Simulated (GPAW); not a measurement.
Consider SrLi2Ta2O7 (I4/mmm).

```xyz
12
Lattice="-1.9749 1.9749 9.1000 1.9749 -1.9749 9.1000 1.9749 1.9749 -9.1000" Properties=species:S:1:pos:R:3 pbc="T T T"
Ta    0.0000    0.0000   11.1872
Ta    0.0000    0.0000    7.0128
Sr    0.0000    0.0000    0.0000
O     0.0000    0.0000    9.1000
O     0.0000    1.9749    7.2545
O     1.9749    0.0000    7.2545
O     1.9750    0.0000    1.8455
O     0.0000    1.9750    1.8455
O     0.0000    0.0000   13.0731
O     0.0000    0.0000    5.1269
Li    1.9749    0.0000    4.5500
Li    0.0000    1.9750    4.5500
```

Absorber: atom 11, with 4 O at 2.06 Å (4-fold, site symmetry -4m2). Method: GPAW, LDA, full core hole (charged cell), 24-atom cell with 5.6 Å between holes, 3×3×3 k points, dipole transitions, Gaussian full width 0.9 eV up to 4 eV, rising linearly to 3.5 eV at 25 eV, without spin-orbit coupling.

Q: Predict the near-edge structure at the Li K edge.

Main maxima up to 24 eV above the zero (height): 3.4 eV (2.55), 5.2 eV (2.79), 8.0 eV (2.08), 11.4 eV (1.37) and 23.2 eV (0.58). A K edge sees empty p states on the absorber. The total-energy difference plus the lowest empty eigenvalue puts the zero at 57.09 eV. One term is added: -3.34 eV, since the hole is spin-paired here and a spin-polarised one costs that much less in the free atom (computed apart). The photon energy is then 53.75 eV. The tabulated edge of the element is 54.7 eV. The functional and the charged cell's background leave an error in such absolute values: in the free atom LDA prices this hole 1.0 eV below PBE (computed apart), and PBE is itself good to a few eV.

The Li K spectrum (energy from the lowest empty level; intensity scaled to a mean of 1 over the first 20 eV; polarised curves are means over the symmetry-equivalent atoms):

```
E (eV)  isotropic  ε ⊥ c  ε ∥ c
 -2.00       0.00   0.00   0.00
 -1.25       0.00   0.00   0.00
 -0.50       0.00   0.00   0.00
  0.25       0.00   0.00   0.00
  1.00       0.06   0.09   0.01
  1.75       0.25   0.35   0.05
  2.50       0.68   0.38   1.27
  3.25       2.38   0.19   6.76
  4.00       1.50   0.68   3.12
  4.75       2.16   2.70   1.09
  5.50       2.36   2.75   1.58
  6.25       1.37   1.45   1.22
  7.00       1.93   2.26   1.27
  7.75       2.05   2.70   0.74
  8.50       1.88   2.58   0.47
  9.25       0.99   1.28   0.41
 10.00       0.74   0.86   0.49
 10.75       1.14   1.41   0.59
 11.50       1.37   1.73   0.63
 12.25       1.09   1.33   0.61
 13.00       0.73   0.81   0.57
 13.75       0.52   0.51   0.55
 14.50       0.41   0.36   0.53
 15.25       0.36   0.30   0.49
 16.00       0.37   0.33   0.44
 16.75       0.40   0.39   0.44
 17.50       0.44   0.41   0.52
 18.25       0.48   0.39   0.65
 19.00       0.49   0.37   0.74
 19.75       0.49   0.35   0.76
 20.50       0.49   0.34   0.77
 21.25       0.51   0.35   0.82
 22.00       0.54   0.37   0.90
 22.75       0.57   0.37   0.98
 23.50       0.57   0.36   1.01
 24.25       0.55   0.34   0.97
 25.00       0.49   0.31   0.84
 25.75       0.42   0.30   0.66
 26.50       0.36   0.31   0.48
 27.25       0.32   0.32   0.34
 28.00       0.30   0.33   0.26
 28.75       0.30   0.34   0.22
 29.50       0.31   0.36   0.21
 30.25       0.33   0.39   0.21
 31.00       0.34   0.41   0.21
 31.75       0.35   0.42   0.21
```

The holes are only 5.6 Å apart, so the shape is probably not converged with cell size; no larger cell was run here. The mesh is coarse (0.39 Å⁻¹ between points), so small maxima may be mesh ripples. Lifetime broadening is put in by hand, and intensities beyond about 20 eV depend on it and on the partial waves; weight that the partial waves miss at high energy is lost. The structure is a published determination, not relaxed.

Run times and hardware (GPAW, LDA, SrLi2Ta2O7, cutoff 500 eV), all on 4 MPI ranks of Arm Neoverse V2, shared host:

| run | atoms | k-mesh | spectrum's k-mesh | empty bands | core hole | wall time |
| --- | --- | --- | --- | --- | --- | --- |
| SCF | 12 | 7×7×7 | – | – | – | 3.1 min |
| core-level spectrum | 24 | 3×3×3 | 3×3×3 | 191 | FCH | 4.2 min |

[Banner, clock and machine lines of the logs are left out without a mark of their own.]

[Logs are printed without paths, hosts, clocks, repeated set-up lines and the standing remarks that a program may print on its own settings, such as how far it seeks lower states.]

[Hosts, paths, dates, database ids (printed as entryN), source tags and the programs' standing remarks are cut or masked in the printed files.]

[Lists of maxima count a maximum above −3 eV only where it reaches 4 % of the highest in the window and stands out from its surroundings by 2 % of it (1.5 % where it reaches 55 %); shoulders and weaker maxima are passed over, and of the rest the first, up to two pre-edge ones and the few strongest are named.]
